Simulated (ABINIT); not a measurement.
## RbH (Fm-3m): G0W0 in ABINIT against the exchange cutoff

Aim: move the exchange cutoff of a G0W0 run on RbH (Fm-3m) over a wide range.

Calculated with ABINIT 10.8.3; LDA and many-body steps on it, plane waves.

The database entry behind the starting cell differs from later determinations by our own check (0.1 to 0.3 % short, probably kX units), so it need not match the best structure at ambient conditions.

**1. Set-up**

Symmetry: Fm-3m, No. 225, cubic system. Conventional cell: a = 6.037 Å, b = 6.037 Å, c = 6.037 Å, α = 90.00°, β = 90.00°, γ = 90.00°. Rb has 6 H at 3.02 Å nearest. H has 6 Rb at 3.02 Å nearest. Farther neighbours are not listed.

The cell and positions come from the Crystallography Open Database and are kept as given unless a step says otherwise.

**2. Screening, 4×4×4 mesh, 36 bands, screening to 106.1 eV**

This step: ABINIT 10.8.3; RPA screening on LDA, plane waves, norm-conserving pseudopotentials.

The RPA dielectric matrix is built and inverted for each q.

Input file run.abi:

```
acell 3*1.0 Angstrom
rprim 
  0.000000000000 3.018500000000 3.018500000000
  3.018500000000 0.000000000000 3.018500000000
  3.018500000000 3.018500000000 0.000000000000
ntypat 2
znucl 37 1
natom 2
typat 1 2
xred 
  0.000000000000 0.000000000000 0.000000000000
  0.500000000000 0.500000000000 0.500000000000
pp_dirpath "pseudos"
pseudos "Rb.upf, H.upf"
ecut 31
ngkpt 4 4 4
nshiftk 1
shiftk 0 0 0
kptopt 1
chksymbreak 0
istwfk *1
occopt 1
irdwfk 1
optdriver 3
nband 36
ecuteps 3.9
inclvkb 2
awtr 1
symchi 1
indata_prefix "in"
outdata_prefix "out"
tmpdata_prefix "tmp"
```

Started as:

```
> OMP_NUM_THREADS=1 mpirun -n 4 abinit run.abi > log
```

The program printed:

```text
.Version 10.8.3 of ABINIT. v10.8.2 released Aug 2026.

 Symmetries : space group Fm -3 m (#225); Bravais cF (face-center cubic)
[... echo of the input left out ...]
== DATASET  1 ==================================================================
-   mpi_nproc: 4, omp_nthreads: 1 (-1 if OMP is not activated)

--- !DatasetInfo
iteration_state: {dtset: 1, }
dimensions: {natom: 2, nkpt: 8, mband: 36, nsppol: 1, nspinor: 1, nspden: 1, mpw: 3119, }
cutoff_energies: {ecut:  31.0, pawecutdg:  -1.0, }
electrons: {nelect:   1.00000000E+01, charge:   0.00000000E+00, occopt:   1.00000000E+00, tsmear:   1.00000000E-02, }

 SCREENING: Calculation of the susceptibility and dielectric matrices

 Based on a program developped by R.W. Godby, V. Olevano, G. Onida, and L. Reining.
 Incorporated in ABINIT by V. Olevano, G.-M. Rignanese, and M. Torrent.
.Using double precision arithmetic ; gwpc =  8

[... cell and pseudopotentials left out ...]
--------------------------------------------------------------------------------

 ==== K-mesh for the wavefunctions ====
 Number of points in the irreducible wedge :     8
[... list of points left out ...]
 Together with 48 symmetry operations and time-reversal symmetry
 yields    64 points in the full Brillouin Zone.

 ==== Q-mesh for the screening function ====
 Number of points in the irreducible wedge :     8
[... list of points left out ...]
 Together with 48 symmetry operations and time-reversal symmetry
 yields    64 points in the full Brillouin Zone.

 setmesh: FFT mesh size selected  =    27x   27x   27
          total number of points  =        19683

 vcoul_init : cutoff-mode = AUXILIARY_FUNCTION
 q-points for optical limit:   1
     1)      0.000010    0.000020    0.000030

- screening: taking advantage of time-reversal symmetry
- Maximum band index for partially occupied states nbvw = 5
- Remaining bands to be divided among processors   nbcw = 31
- Number of bands treated by each node ~7

 Number of electrons calculated from density =   10.0000; Expected =   10.0000
 average of density, n =  0.026940
 r_s =    2.0694
 omega_plasma =   15.8327 [eV]

 calculating chi0 at frequencies [eV] :
  1    0.000000E+00    0.000000E+00
  2    0.000000E+00    1.583272E+01

--------------------------------------------------------------------------------
  q-point number  1        q = ( 0.000000, 0.000000, 0.000000) [r.l.u.]
--------------------------------------------------------------------------------
[... chi0 elements left out ...]
 For q-point:  0.000010 0.000020 0.000030
  dielectric constant =   2.8983
  dielectric constant without local fields =   3.3165

  Average fulfillment of the sum rule on Im[epsilon] for q-point    1 :     63.65  [%]
[... wings left out ...]
  q-point number  2        q = ( 0.250000, 0.000000, 0.000000) [r.l.u.]
--------------------------------------------------------------------------------
[... chi0 elements left out ...]
  Average fulfillment of the sum rule on Im[epsilon] for q-point    2 :     84.75  [%]

 [... 6 further q-points ...]
```

Wall time 4 s (4 MPI ranks of Arm Neoverse V2, shared host); peak memory 0.47 GiB.

Numbers from this step:

| Property | Result |
| --- | --- |
| ε∞ with local fields, on this mesh, along the program's q direction | 2.898 |
| the same without local fields | 3.317 |
| plasma frequency | 15.83 eV |
| plane waves in the screening matrix | 137 |

Local fields lower ε∞ by 13 %.

**3. 3.1 Ha**

This step: G0W0 on LDA, plane waves, norm-conserving pseudopotentials.

run.abi: that of step 2 with these lines changed.

```diff
@@ -23,8 +23,17 @@
 irdwfk 1
-optdriver 3
+optdriver 4
 nband 36
+gwcalctyp 0
+ecutsigx 3.1
+symsigma 1
+nkptgw 2
+kptgw 
+  0.5000000000 0.0000000000 0.0000000000
+  0.0000000000 0.0000000000 0.0000000000
+bdgw 
+  3 8
+  2 9
 ecuteps 3.9
-inclvkb 2
-awtr 1
-symchi 1
+irdscr 1
+ppmodel 1
 indata_prefix "in"
```

The program printed:

```text
.Version 10.8.3 of ABINIT. v10.8.2 released Aug 2026.

 Symmetries : space group Fm -3 m (#225); Bravais cF (face-center cubic)
[... echo of the input left out ...]
== DATASET  1 ==================================================================
-   mpi_nproc: 4, omp_nthreads: 1 (-1 if OMP is not activated)

--- !DatasetInfo
iteration_state: {dtset: 1, }
dimensions: {natom: 2, nkpt: 8, mband: 36, nsppol: 1, nspinor: 1, nspden: 1, mpw: 3119, }
cutoff_energies: {ecut:  31.0, pawecutdg:  -1.0, }
electrons: {nelect:   1.00000000E+01, charge:   0.00000000E+00, occopt:   1.00000000E+00, tsmear:   1.00000000E-02, }

 SIGMA: Calculation of the GW corrections

 Based on a program developped by R.W. Godby, V. Olevano, G. Onida, and L. Reining.
 Incorporated in ABINIT by V. Olevano, G.-M. Rignanese, and M. Torrent.
.Using double precision arithmetic ; gwpc =  8

[... cell and pseudopotentials left out ...]
--------------------------------------------------------------------------------

 ==== K-mesh for the wavefunctions ====
 Number of points in the irreducible wedge :     8
[... list of points left out ...]
 Together with 48 symmetry operations and time-reversal symmetry
 yields    64 points in the full Brillouin Zone.

 ==== Q-mesh for screening function ====
 Number of points in the irreducible wedge :     8
[... list of points left out ...]
 Together with 48 symmetry operations and time-reversal symmetry
 yields    64 points in the full Brillouin Zone.

 vcoul_init : cutoff-mode = AUXILIARY_FUNCTION
 q-points for optical limit:   1
     1)      0.000010    0.000020    0.000030
 setmesh: FFT mesh size selected  =    27x   27x   27
          total number of points  =        19683

 Number of electrons calculated from density =   10.0000; Expected =   10.0000
 average of density, n =  0.026940
 r_s =    2.0694
 omega_plasma =   15.8327 [eV]

 === KS Band Gaps ===
  >>>> For spin  1
   Minimum direct gap =   2.5356 [eV], located at k-point      :   0.5000  0.0000  0.0000
   Fundamental gap    =   2.5356 [eV], Top of valence bands at :   0.5000  0.0000  0.0000
                                       Bottom of conduction at :   0.5000  0.0000  0.0000
 SIGMA fundamental parameters:
 PLASMON POLE MODEL  1
 number of plane-waves for SigmaX                  113
 number of plane-waves for SigmaC and W            113
 number of plane-waves for wavefunctions          3119
 number of bands                                    36
 number of independent spin polarizations            1
 number of spinorial components                      1
 number of k-points in IBZ                           8
 number of q-points in IBZ                           8
 number of symmetry operations                      48
 number of k-points in BZ                           64
 number of q-points in BZ                           64
 number of frequencies for dSigma/dE                 9
 frequency step for dSigma/dE [eV]                0.25
 number of omega for Sigma on real axis              0
 max omega for Sigma on real axis  [eV]           0.00
 zcut for avoiding poles [eV]                     0.10

 EPSILON^-1 parameters (SCR file):
 dimension of the eps^-1 matrix on file            137
 dimension of the eps^-1 matrix used               113
 number of plane-waves for wavefunctions          3119
 number of bands                                    36
 number of q-points in IBZ                           8
 number of frequencies                               2
 number of real frequencies                          1
 number of imag frequencies                          1

 matrix elements of self-energy operator (all in [eV])

 Perturbative Calculation

--- !SelfEnergy_ee
iteration_state: {dtset: 1, }
kpoint     : [   0.500,    0.000,    0.000, ]
spin       : 1
KS_gap     :    2.536
QP_gap     :    4.895
Delta_QP_KS:    2.359
data: !SigmaeeData |
     Band     E0 <VxcDFT>   SigX SigC(E0)      Z dSigC/dE  Sig(E)    E-E0       E
        3 -10.629 -15.147 -20.169   3.167   0.780  -0.282 -16.594  -1.447 -12.076
        4 -10.629 -15.147 -20.169   3.167   0.780  -0.282 -16.594  -1.447 -12.076
        5  -0.550 -10.050 -13.281   1.737   0.783  -0.277 -11.220  -1.170  -1.720
        6   1.985  -6.866  -2.702  -2.743   0.838  -0.194  -5.676   1.190   3.175
        7   5.472  -8.410  -3.355  -2.903   0.828  -0.207  -6.628   1.783   7.255
        8   5.472  -8.410  -3.355  -2.903   0.828  -0.207  -6.628   1.783   7.255

--- !SelfEnergy_ee
iteration_state: {dtset: 1, }
kpoint     : [   0.000,    0.000,    0.000, ]
spin       : 1
KS_gap     :    8.543
QP_gap     :   11.109
Delta_QP_KS:    2.566
data: !SigmaeeData |
     Band     E0 <VxcDFT>   SigX SigC(E0)      Z dSigC/dE  Sig(E)    E-E0       E
[...]
7   6.044  -8.470  -3.107  -3.066   0.823  -0.215  -6.580   1.891   7.934
        8   6.044  -8.470  -3.107  -3.066   0.823  -0.215  -6.580   1.891   7.934
        9   6.044  -8.470  -3.107  -3.066   0.823  -0.215  -6.580   1.891   7.934

== END DATASET(S) ==============================================================
================================================================================

 -outvars: echo values of variables after computation  --------
           etotal      0.0000000000E+00
            nband          36
             nkpt           8
          spgroup         225
 [... the other variables as echoed above ...]

 Calculation completed.
```

Elapsed: 2.7 s, on 4 MPI ranks; peak memory 0.12 GiB.

This step gave:

```
G0W0 gap on the points computed              : 4.895 eV
starting gap on the mesh                     : 2.536 eV
k of the valence top                         : 0.5, 0, 0
k of the conduction bottom                   : 0.5, 0, 0
Z at the valence top                         : 0.783
Z at the conduction bottom                   : 0.838
least direct G0W0 gap on the computed points : 4.895 eV
```

**4. 6.2 Ha**

run.abi: that of step 3 with these lines changed.

```diff
@@ -26,3 +26,3 @@
 gwcalctyp 0
-ecutsigx 3.1
+ecutsigx 6.2
 symsigma 1
```

The program printed:

```text
.Version 10.8.3 of ABINIT. v10.8.2 released Aug 2026.

 Symmetries : space group Fm -3 m (#225); Bravais cF (face-center cubic)
[... echo of the input left out ...]
== DATASET  1 ==================================================================
-   mpi_nproc: 4, omp_nthreads: 1 (-1 if OMP is not activated)

--- !DatasetInfo
iteration_state: {dtset: 1, }
dimensions: {natom: 2, nkpt: 8, mband: 36, nsppol: 1, nspinor: 1, nspden: 1, mpw: 3119, }
cutoff_energies: {ecut:  31.0, pawecutdg:  -1.0, }
electrons: {nelect:   1.00000000E+01, charge:   0.00000000E+00, occopt:   1.00000000E+00, tsmear:   1.00000000E-02, }

 SIGMA: Calculation of the GW corrections

 Based on a program developped by R.W. Godby, V. Olevano, G. Onida, and L. Reining.
 Incorporated in ABINIT by V. Olevano, G.-M. Rignanese, and M. Torrent.
.Using double precision arithmetic ; gwpc =  8

[... cell and pseudopotentials left out ...]
--------------------------------------------------------------------------------

 ==== K-mesh for the wavefunctions ====
 Number of points in the irreducible wedge :     8
[... list of points left out ...]
 Together with 48 symmetry operations and time-reversal symmetry
 yields    64 points in the full Brillouin Zone.

 ==== Q-mesh for screening function ====
 Number of points in the irreducible wedge :     8
[... list of points left out ...]
 Together with 48 symmetry operations and time-reversal symmetry
 yields    64 points in the full Brillouin Zone.

 vcoul_init : cutoff-mode = AUXILIARY_FUNCTION
 q-points for optical limit:   1
     1)      0.000010    0.000020    0.000030
 setmesh: FFT mesh size selected  =    30x   30x   30
          total number of points  =        27000

 Number of electrons calculated from density =   10.0000; Expected =   10.0000
[...]
number of omega for Sigma on real axis              0
 max omega for Sigma on real axis  [eV]           0.00
 zcut for avoiding poles [eV]                     0.10

 EPSILON^-1 parameters (SCR file):
 dimension of the eps^-1 matrix on file            137
 dimension of the eps^-1 matrix used               137
 number of plane-waves for wavefunctions          3119
 number of bands                                    36
 number of q-points in IBZ                           8
 number of frequencies                               2
 number of real frequencies                          1
 number of imag frequencies                          1

 matrix elements of self-energy operator (all in [eV])

 Perturbative Calculation

--- !SelfEnergy_ee
iteration_state: {dtset: 1, }
kpoint     : [   0.500,    0.000,    0.000, ]
spin       : 1
KS_gap     :    2.536
QP_gap     :    4.936
Delta_QP_KS:    2.400
data: !SigmaeeData |
     Band     E0 <VxcDFT>   SigX SigC(E0)      Z dSigC/dE  Sig(E)    E-E0       E
        3 -10.629 -15.147 -20.807   3.176   0.779  -0.283 -17.083  -1.935 -12.565
        4 -10.629 -15.147 -20.807   3.176   0.779  -0.283 -17.083  -1.935 -12.565
        5  -0.550 -10.050 -13.420   1.735   0.783  -0.278 -11.329  -1.279  -1.829
[...]
--- !SelfEnergy_ee
iteration_state: {dtset: 1, }
kpoint     : [   0.000,    0.000,    0.000, ]
spin       : 1
KS_gap     :    8.543
QP_gap     :   11.061
Delta_QP_KS:    2.518
data: !SigmaeeData |
     Band     E0 <VxcDFT>   SigX SigC(E0)      Z dSigC/dE  Sig(E)    E-E0       E
[...]
8   6.044  -8.470  -3.277  -3.064   0.823  -0.215  -6.718   1.752   7.796
        9   6.044  -8.470  -3.277  -3.064   0.823  -0.215  -6.718   1.752   7.796

== END DATASET(S) ==============================================================
================================================================================

 -outvars: echo values of variables after computation  --------
           etotal      0.0000000000E+00
            nband          36
             nkpt           8
          spgroup         225
 [... the other variables as echoed above ...]

 Calculation completed.
```

Run time: 3 s. Hardware: 4 MPI ranks; peak memory 0.39 GiB; 12 s of CPU time.

This step gave:

| Property | Result |
| --- | --- |
| G0W0 gap on the points computed | 4.936 eV |
| starting gap on the mesh | 2.536 eV |
| k of the valence top | 0.5, 0, 0 |
| k of the conduction bottom | 0.5, 0, 0 |
| Z at the valence top | 0.783 |
| Z at the conduction bottom | 0.838 |
| least direct G0W0 gap on the computed points | 4.936 eV |

(Part 1 of 2 ends here.)

[Paths, hosts, dates, memory and timing lines, banners, echoed tables and standing remarks are left out of the program output.]

[Logs are printed without paths, hosts, clocks, repeated set-up lines and the standing remarks that a program may print on its own settings, such as how far it seeks lower states.]

[Runs of the session that timed out or met a known fault of the program may be left out.]

[Hosts, paths, dates, database ids (printed as entryN), source tags and the programs' standing remarks are cut or masked in the printed files.]

[G0W0 gaps are taken among the corrected bands and points alone; a level outside them can change the order at an edge.]

[Where the unnamed code stands beside ABINIT at settings called matched, ABINIT's density can come from a denser mesh and the files from another edition; pairs whose starting gaps differed by over 0.03 eV were left out, so agreement reads better than it is.]
